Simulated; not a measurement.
# Moving the knobs of a GW run on SiO2 (P4_32_12)

A base run on SiO2 (P4_32_12), then changed inputs.

Method: G0W0 on LDA, plane waves, PAW; PAW set soft_1.

In doubt: masses and optical values from hybrid runs of this build are listed as unsure (step 3), which bears on the screening that GW takes from such a start.

## 1. Starting point

It takes space group P4_32_12 (No. 96, tetragonal). Conventional cell: a = 4.933 Å, b = 4.933 Å, c = 6.465 Å, α = 90.00°, β = 90.00°, γ = 90.00°. Si has 4 O at 1.62 Å nearest. Nearest to O lie 2 Si at 1.62 Å. Farther neighbours and most contacts between anions are not listed.

The cell and positions come from the Crystallography Open Database and are kept as given unless a step says otherwise.

## 2. The base run: 2×2×2 mesh, 400 empty bands, screening to 108 eV, PAW set soft_1 files

Now the one-shot GW correction: screening in the RPA, then the self-energy of the levels asked for. This step takes PAW set soft_1 files.

Contents of input.yaml:

```yaml
crystal:
  lattice:
    - [4.9329, 0.0, 0.0]
    - [0.0, 4.9329, 0.0]
    - [0.0, 0.0, 6.4645]
  atoms:
    - { symbol: Si, position: [0.817705, 0.817705, 0.5] }
    - { symbol: Si, position: [0.682295, 0.317705, 0.25] }
    - { symbol: Si, position: [0.182295, 0.182295, 0.0] }
    - { symbol: Si, position: [0.317705, 0.682295, 0.75] }
    - { symbol: O, position: [0.26834, 0.36457, 0.80193] }
    - { symbol: O, position: [0.13543, 0.76834, 0.55193] }
    - { symbol: O, position: [0.73166, 0.63543, 0.30193] }
    - { symbol: O, position: [0.86457, 0.23166, 0.05193] }
    - { symbol: O, position: [0.76834, 0.13543, 0.44807] }
    - { symbol: O, position: [0.63543, 0.73166, 0.69807] }
    - { symbol: O, position: [0.23166, 0.86457, 0.94807] }
    - { symbol: O, position: [0.36457, 0.26834, 0.19807] }
kpoints:
  mp_grid: { grid: [2, 2, 2] }
hamiltonian:
  xc: lda
  pseudopotentials: { kind: paw, paw: { folder: soft_1 }, xc_functional: pbe }
scf:
  occupations: { method: fixed }
gw:
  n_empty_bands: 400
  ecut_chi: 108
  qp_bands: [v4, c4]
  qp_kpoints: band_edges
  screening: { model: contour_deformation }
```

Launch:

```
dft run input.yaml --threads 3 --pin off --max-ram 92160MiB --backend cuda --events-out ev --progress --plain --runs-dir out --devices 1 --max-vram 13GiB
```

Numbers of over 12 decimals in the logs are rounded to 6 here.

The program printed:

```text
GPUs: using 1 of 1 available (devices: 1).
Engine: dft, x86_64-unknown-linux-gnu
Pseudopotentials: kind: paw
Pseudopotential: Si, paw, valence charge 4, recommended cutoff 420 eV (normal), soft_1/Si.paw
Pseudopotential: O, paw, valence charge 6, recommended cutoff 420 eV (normal), soft_1/O.paw
Functional definition: SPW92
  exchange = slater_x
  correlation = pw_c
device memory: the entry about to start is reckoned to put 2.3 GiB on a device that reports 53.0 GiB free (of which the cap on the GPU budget leaves the run 13.0 GiB)
GPU FFT provider: cuFFT
GPU libraries: cuBLAS 13.8.2, cuFFT 12.4.0, cuSOLVER 12.3.4
Crystal: 12 atoms, lattice volume = 157.304 Å³
Basis set: ecut = 420 eV, 3097 PW (Γ)
Bands: 44, of which v1, the nominal top of the filled ones, is band 32 counted from 1 (31 counted from 0)
Symmetry: 8 space group operations
Space group: P43212 (ITA 96), of the structure as read, at distance tolerance 5.4e-5 Å
k-points: 6 of 8
Non-local potential: Si, projectors of the file, l = 0: 2, l = 1: 2, l = 2: 1
Non-local potential: O, projectors of the file, l = 0: 2, l = 1: 2, l = 2: 1
PAW form: soft (Blöchl's): semilocal exchange-correlation on the pseudo side does not see the compensation charge
PAW frozen core: Si, regenerated for the run's functional, and the local potential with it (the file was generated under x = pbe(κ = 0.804, μ = 0.219515), c = pbe(β = 0.066725))
PAW frozen core: O, regenerated for the run's functional, and the local potential with it (the file was generated under x = pbe(κ = 0.804, μ = 0.219515), c = pbe(β = 0.066725))
PAW one-centre angular grid: Si, 110 points (default); XC on 64 Gauss nodes
PAW one-centre angular grid: O, 110 points (default); XC on 64 Gauss nodes
Initial density: superposition of atomic densities (chi_scale 0.1, normalization cell, long waves kept (reshape's long-wave potential 0.01 eV rms))
Initial wavefunctions: pseudopotential atomic-orbital guess
GPU buffer pool allocated for 58320 grid points (all kernels)
GPU transforms: local potential and band sums: pruned to the plane-wave sphere, on 36×36×45
Functional: x = slater, c = lda
SCF iter   1: F=—  HF=-6896.766069 eV  |F-HF|=—  |Δ(HF+E_count)|=         —  Δρ=1.21e-1  dr2=2.05e1  ethr=3.10e-3  ⟨swp⟩=4.7  Hψ=1079  notcnv=0  defer=52
preconditioner: auto → Resta (q_TF=auto, 2.349 Å⁻¹)  ε∞=2.8  [insulator: Δε(μ)=6.942 eV  Ē_g=17.753 eV  n_scr=36 (ndim 8)  ℏωp=23.7 eV  f_vac=0.038  ε∞_Penn≈2.8]
SCF iter   2: F=—  HF=-6890.995839 eV  |F-HF|=—  |Δ(HF+E_count)|=    5.77e0  Δρ=4.23e-2  dr2=1.15e0  ethr=3.10e-3  ⟨swp⟩=3.7  Hψ=667  notcnv=0  defer=50
SCF iter   3: F=—  HF=-6890.746466 eV  |F-HF|=—  |Δ(HF+E_count)|=   2.49e-1  Δρ=2.00e-2  dr2=3.58e-1  ethr=1.80e-3  ⟨swp⟩=2.0  Hψ=250  notcnv=0  defer=55
[...]
NSCF: frozen V_eff on 6 k-points
[...]
device memory: the entry about to start is reckoned to put 4.7 GiB on a device that reports 53.6 GiB free (of which the cap on the GPU budget leaves the run 13.0 GiB)
NSCF: frozen V_eff on 6 k-points
G₀W₀ screening: q 1/6
[... further progress lines ...]
SCF converged after 7 iterations
Free energy (F): -6890.668753 eV
Harris-Foulkes:  -6890.668753 eV  (|F-HF|=2.78e-8)
Internal energy: -6890.668753 eV  (E = F + TS)
E sigma→0 (E₀):  -6890.668753 eV
Fermi energy:    1.866569 eV
--- Per-component energies (eV) ---
  E_band       = -319.413346
  E_kinetic    = 1543.713712
  E_local      = -4055.894470  (includes V_loc(G=0)·N_el)
  E_nonlocal   = 527.850231
  E_hartree    = 1480.340557
  E_xc         = -789.843420
  E_vxc        = -920.166768  (∫ρ·V_xc dr)
  E_paw        = -3163.642366  (= ΣΔE_a)
  E_vpaw       = -375.600028  (= ΣTr[D̂ρ^β])
  E_aug_tail   = 0.006854  (compensation charges beyond the density's cutoff)
  E_ewald      = -2434.312545
  E_core_change = 1.112695  (= ΣΔE_core)
  E_smearing   = -0.000000  (= −TS)
  E_closure    = -0.000000  (closes the sum)
  Σ components = -6890.668753   (vs F -6890.668753, Δ=0.00e0)
--- Band table (eV; the first three rows and the last of 6) ---
  k-point 0: bands = [... 28 lower, 1.0229, 1.3959, 1.3959, 1.8666, 7.3456, 10.3796, 10.3796, 11.0020, ... 8 higher]
  k-point 1: bands = [... 28 lower, 1.1378, 1.1378, 1.4470, 1.4470, 8.7521, 8.7521, 10.7768, 10.7768, ... 8 higher]
  k-point 2: bands = [... 28 lower, 1.1357, 1.1357, 1.3232, 1.3232, 9.4624, 9.4624, 10.7358, 10.7358, ... 8 higher]
  k-point 5: bands = [... 28 lower, 1.3616, 1.3616, 1.3616, 1.3616, 10.6768, 10.6768, 10.6768, 10.6768, ... 8 higher]
--- G₀W₀: contour deformation, 5 samples at zero and on the imaginary axis and 1 off it, 8 q-points, 400 empty bands' worth ---
  eigenvalues of the whole cell's RPA ε∞ on this k-mesh (on a slab, of 1 + 4πα/V) = 2.3368, 2.4223, 2.4223; static W/v taken at q = 0 is 0.416221
  gw.qp_kpoints: band_edges: 6 of 6 stored k-points solved, in 1 pass; an edge of the gap read off the rows below is read off those points alone
    ik  band        ε_KS         Σx   Σc(E_QP)       V_xc       Z   E_QP_lin       E_QP  E_QP is
     0    29      1.0229   -26.4899     4.3421   -20.5832  0.8022    -0.5635    -0.5417  root
     0    30      1.3959   -26.7748     4.3474   -20.9056  0.8022    -0.1460    -0.1259  root
     0    31      1.3959   -26.7748     4.3474   -20.9056  0.8022    -0.1460    -0.1259  root
     0    32      1.8666   -26.7686     4.3073   -20.9826  0.8031     0.3695     0.3880  root
     0    33      7.3456    -7.8134    -3.5259   -12.8979  0.8619     8.9180     8.9042  root
     0    34     10.3796    -6.2859    -4.0652   -12.2214  0.8553    12.2739    12.2498  root
     0    35     10.3796    -6.2859    -4.0652   -12.2214  0.8553    12.2739    12.2498  root
     0    36     11.0020    -5.9853    -4.0896   -12.0062  0.8562    12.9592    12.9332  root
[...]
5    33     10.6768    -8.2838    -3.9612   -14.2331  0.8464    12.6936    12.6650  root
     5    34     10.6768    -8.2838    -3.9612   -14.2331  0.8464    12.6936    12.6650  root
     5    35     10.6768    -8.2838    -3.9612   -14.2331  0.8464    12.6936    12.6650  root
     5    36     10.6768    -8.2838    -3.9612   -14.2331  0.8464    12.6936    12.6650  root
```

The job ended after 13 s (1 × NVIDIA H100 80GB HBM3 (shared by 6 runs) with 3 threads of AMD EPYC 7R13 (Zen 3), shared host; peak memory 1.3 GiB; 14 s of CPU time).

This step gave:

```
bands summed                                 : 432
RPA ε∞ on this mesh (eigenvalues)            : 2.337, 2.422, 2.422
plane waves in the screening matrix          : 387
q-points in the mesh                         : 8
G0W0 gap on the mesh                         : 8.516 eV
k of the valence top                         : 0, 0, 0
k of the conduction bottom                   : 0, 0, 0
starting gap on the mesh                     : 5.479 eV
Z at the valence top                         : 0.8031
Z at the conduction bottom                   : 0.8619
least direct G0W0 gap on the computed points : 8.516 eV
```

The gap on the mesh goes from 5.48 eV to 8.52 eV, a correction of +3.04 eV. Between the two edge states, bare exchange in place of the xc potential would open the gap by 10.87 eV, and correlation takes back 7.83 eV.

## 3. Variant: starting point

This step: G0W0 on Hartree-Fock, plane waves, PAW; PAW set soft_1.

Edit input.yaml of step 2 so:

```diff
@@ -21,4 +21,4 @@
 hamiltonian:
-  xc: lda
-  pseudopotentials: { kind: paw, paw: { folder: soft_1 }, xc_functional: pbe }
+  xc: hf
+  pseudopotentials: { kind: paw, paw: { folder: soft_1 } }
 scf:
@@ -26,4 +26,4 @@
 gw:
-  n_empty_bands: 400
-  ecut_chi: 108
+  n_empty_bands: 357
+  ecut_chi: 100
   qp_bands: [v4, c4]
```

The program printed:

```text
GPUs: using 1 of 1 available (devices: 1).
[...]
davidson cushion auto → on  (no smearing: the cushion is to keep the highest requested band from converging to the state above it; pin scf.eigensolver.cushion to override)
[...]
GPU FFT provider: cuFFT
GPU libraries: cuBLAS 13.8.2, cuFFT 12.4.0, cuSOLVER 12.3.4
Crystal: 12 atoms, lattice volume = 157.304 Å³
Basis set: ecut = 420 eV, 3097 PW (Γ)
Bands: 44, of which v1, the nominal top of the filled ones, is band 32 counted from 1 (31 counted from 0)
[... 1 set-up line as in the run before ...]
[...]
k-points: 6 of 8
[...]
GPU buffer pool allocated for 58320 grid points (all kernels)
[...]
SCF iter   1: F=—  HF=-6983.356938 eV  |F-HF|=—  |Δ(HF+E_count)|=         —  Δρ=1.37e-1  dr2=2.63e1  ethr=1.00e-1  ⟨swp⟩=5.0  Hψ=965  notcnv=0
[...]
SCF iter   5: F=-6976.215478 eV  HF=-6976.215703 eV  |F-HF|=2.25e-4  |Δ(HF+E_count)|=   5.32e-4  Δρ=6.25e-4  dr2=6.53e-4  ethr=8.83e-6  ⟨swp⟩=4.7  Hψ=866  notcnv=0
SCF 1 stopped early in 5 iterations: F = -6976.215478 eV  dr2 = 6.53e-4
[...]
GPU FFT provider: cuFFT
GPU libraries: cuBLAS 13.8.2, cuFFT 12.4.0, cuSOLVER 12.3.4
[...]
GPU buffer pool allocated for 58320 grid points (all kernels)
[...]
k-point 0: bands = [... 28 lower, -4.6370, -4.2350, -4.2350, -3.6893, 12.5986, 16.2051, 16.2051, 17.0220, ... 4 higher]
  k-point 1: bands = [... 28 lower, -4.5200, -4.5200, -4.1928, -4.1928, 14.1903, 14.1903, 16.7251, 16.7251, ... 4 higher]
  k-point 2: bands = [... 28 lower, -4.5291, -4.5291, -4.3072, -4.3072, 14.9965, 14.9965, 16.4206, 16.4206, ... 4 higher]
  k-point 5: bands = [... 28 lower, -4.2593, -4.2593, -4.2593, -4.2593, 16.4947, 16.4947, 16.4947, 16.4947, ... 4 higher]
  guard bands above this table: 4 of the run's 44 bands. The solve was not asked for them (output.publish_guard_bands: true or output.eigenvalues: true publishes all)
[...]
bands read: the sum over 389 bands ends inside a degenerate multiplet in 6 slots, whose members it reads at an even weight; the widest, k=5: bands 389 to 392 (counted from 1) at 1/4 each
[...]
0    29     -4.6370   -26.6853     2.6167   -26.6457  0.9059    -2.0721    -2.0598  root
     0    30     -4.2350   -26.8965     2.6391   -26.8614  0.9056    -1.6434    -1.6309  root
     0    31     -4.2350   -26.8965     2.6391   -26.8614  0.9056    -1.6434    -1.6309  root
     0    32     -3.6893   -26.8870     2.6413   -26.8441  0.9057    -1.1034    -1.0910  root
     0    33     12.5986    -5.5141    -2.2356    -5.5524  0.9394    10.4074    10.4014  root
     0    34     16.2051    -4.8650    -2.3813    -4.8889  0.9364    13.8553    13.8477  root
     0    35     16.2051    -4.8650    -2.3813    -4.8889  0.9364    13.8553    13.8477  root
     0    36     17.0220    -4.9933    -2.5060    -5.0257  0.9352    14.5568    14.5484  root
[...]
5    33     16.4947    -5.2161    -2.3071    -5.2343  0.9355    14.2131    14.2059  root
     5    34     16.4947    -5.2161    -2.3071    -5.2343  0.9355    14.2131    14.2059  root
     5    35     16.4947    -5.2161    -2.3071    -5.2343  0.9355    14.2131    14.2059  root
     5    36     16.4947    -5.2161    -2.3071    -5.2343  0.9355    14.2131    14.2059  root
[key lines of the parts left out:]
Free energy (F): -6989.841147 eV
Fermi energy:    -3.689303 eV
```

The job ended after 41 s (1 × NVIDIA H100 80GB HBM3 (shared by 6 runs) with 3 threads; peak memory 1.5 GiB; 37 s of CPU time).

The G0W0 gap on the mesh is 11.492 eV.

Against the base:

| setting | base | variant |
| --- | --- | --- |
| start | LDA | Hartree-Fock |
| empty bands | 400 | 357 |
| screening cutoff (eV) | 108 | 100 |

| quantity | variant | base |
| --- | --- | --- |
| starting gap on the mesh | 16.288 | 5.479 |
| G0W0 gap on the mesh | 11.492 | 8.516 |
| least direct G0W0 gap on the computed points | 11.492 | 8.516 |
| Z at the valence top | 0.906 | 0.803 |
| Z at the conduction bottom | 0.939 | 0.862 |

## 4. Variant: other PAW set

This step: G0W0 on LDA, plane waves, PAW.

Edit input.yaml of step 3 so:

```diff
@@ -21,4 +21,4 @@
 hamiltonian:
-  xc: hf
-  pseudopotentials: { kind: paw, paw: { folder: soft_1 } }
+  xc: lda
+  pseudopotentials: { kind: paw, source: dft }
 scf:
```

The program printed:

```text
GPUs: using 1 of 1 available (devices: 1).
[...]
GPU FFT provider: cuFFT
GPU libraries: cuBLAS 13.8.2, cuFFT 12.4.0, cuSOLVER 12.3.4
Crystal: 12 atoms, lattice volume = 157.304 Å³
Basis set: ecut = 930 eV, 10137 PW (Γ)
Bands: 44, of which v1, the nominal top of the filled ones, is band 32 counted from 1 (31 counted from 0)
[... 1 set-up line as in the run before ...]
[...]
k-points: 6 of 8
[...]
GPU buffer pool allocated for 259200 grid points (all kernels)
[...]
SCF iter   1: F=—  HF=-6896.867575 eV  |F-HF|=—  |Δ(HF+E_count)|=         —  Δρ=1.24e-1  dr2=2.10e1  ethr=3.10e-3  ⟨swp⟩=6.0  Hψ=1225  notcnv=0  defer=57
[...]
SCF iter   8: F=-6890.424019 eV  HF=-6890.424019 eV  |F-HF|=7.02e-10  |Δ(HF+E_count)|=   8.72e-8  Δρ=2.13e-6  dr2=6.46e-9  ethr=1.56e-10  ⟨swp⟩=15.7  Hψ=1467  notcnv=0
SCF 1 converged in 8 iterations: F = -6890.424019 eV  dr2 = 6.46e-9
[...]
G₀W₀ screening: q 1/6
[... further progress lines ...]
SCF converged after 8 iterations
Free energy (F): -6890.424019 eV
[...]
Internal energy: -6890.424019 eV  (E = F + TS)
E sigma→0 (E₀):  -6890.424019 eV
Fermi energy:    1.886680 eV
[...]
--- Band table (eV; the first three rows and the last of 6) ---
  k-point 0: bands = [... 28 lower, 1.0396, 1.4134, 1.4134, 1.8867, 7.3686, 10.3945, 10.3945, 11.0101, ... 8 higher]
  k-point 1: bands = [... 28 lower, 1.1548, 1.1548, 1.4659, 1.4659, 8.7748, 8.7748, 10.7915, 10.7915, ... 8 higher]
  k-point 2: bands = [... 28 lower, 1.1530, 1.1530, 1.3421, 1.3421, 9.4859, 9.4859, 10.7511, 10.7511, ... 8 higher]
  k-point 5: bands = [... 28 lower, 1.3802, 1.3802, 1.3802, 1.3802, 10.6941, 10.6941, 10.6941, 10.6941, ... 8 higher]
[...]
0    29      1.0396   -26.4763     4.3665   -20.5697  0.8028    -0.5215    -0.5004  root
     0    30      1.4134   -26.7714     4.3725   -20.8992  0.8029    -0.1058    -0.0862  root
     0    31      1.4134   -26.7714     4.3725   -20.8992  0.8029    -0.1058    -0.0862  root
     0    32      1.8867   -26.7682     4.3327   -20.9771  0.8038     0.4103     0.4283  root
     0    33      7.3686    -7.8052    -3.5205   -12.8879  0.8624     8.9448     8.9309  root
     0    34     10.3945    -6.1762    -4.0638   -12.1372  0.8553    12.3165    12.2917  root
     0    35     10.3945    -6.1762    -4.0638   -12.1372  0.8553    12.3165    12.2917  root
     0    36     11.0101    -5.8425    -4.0884   -11.9092  0.8562    13.0158    12.9884  root
[...]
5    33     10.6941    -8.2280    -3.9513   -14.1925  0.8467    12.7369    12.7073  root
     5    34     10.6941    -8.2280    -3.9513   -14.1925  0.8467    12.7369    12.7073  root
     5    35     10.6941    -8.2280    -3.9513   -14.1925  0.8467    12.7369    12.7073  root
     5    36     10.6941    -8.2280    -3.9513   -14.1925  0.8467    12.7369    12.7073  root
```

The job ended after 17 s (1 × NVIDIA H100 80GB HBM3 (shared by 6 runs) with 3 threads; peak memory 1.8 GiB).

The G0W0 gap on the mesh is 8.503 eV.

Against the base:

| setting | base | variant |
| --- | --- | --- |
| files | PAW set soft_1 | hard PAW |
| empty bands | 400 | 357 |
| screening cutoff (eV) | 108 | 100 |

| quantity | variant | base |
| --- | --- | --- |
| starting gap on the mesh | 5.482 | 5.479 |
| G0W0 gap on the mesh | 8.503 | 8.516 |
| least direct G0W0 gap on the computed points | 8.503 | 8.516 |
| Z at the valence top | 0.804 | 0.803 |
| Z at the conduction bottom | 0.862 | 0.862 |

## 5. What came out

| Item | Value |
| --- | --- |
| base | 8.52 eV, 13 s |
| starting point | 11.49 eV, 41 s |
| other PAW set | 8.50 eV, 17 s |

Starting point: the gap moves by +2.98 eV and the time by a factor of 3.1. The variant differs from the base in start, empty bands and screening cutoff together, so the change can't be laid to one of them. Other PAW set: the gap moves by −0.01 eV (the plane-wave cutoff goes from 420 to 930 eV). The variant differs from the base in files, empty bands and screening cutoff together, so the change can't be laid to one of them. All runs here use a coarse mesh and modest cutoffs; they test settings and are not final values. The 2×2×2 mesh is coarse for this cell (its supercell is 10 Å along the shortest edge). The RPA ε∞ on it, from the LDA start, is 2.34 and 2.42; such meshes misread the long-range screening, most where the gap is narrow.

[Paths, hosts, dates, memory and timing lines, banners, echoed tables and standing remarks are left out of the program output.]

[Logs are printed without paths, hosts, clocks, repeated set-up lines and the standing remarks that a program may print on its own settings, such as how far it seeks lower states.]

[Runs of the session that timed out or met a known fault of the program may be left out.]

[Cells called generated may have been cut or substituted from an entry of the Crystallography Open Database or the Materials Project.]

[Hosts, paths, dates, database ids (printed as entryN), source tags and the programs' standing remarks are cut or masked in the printed files.]
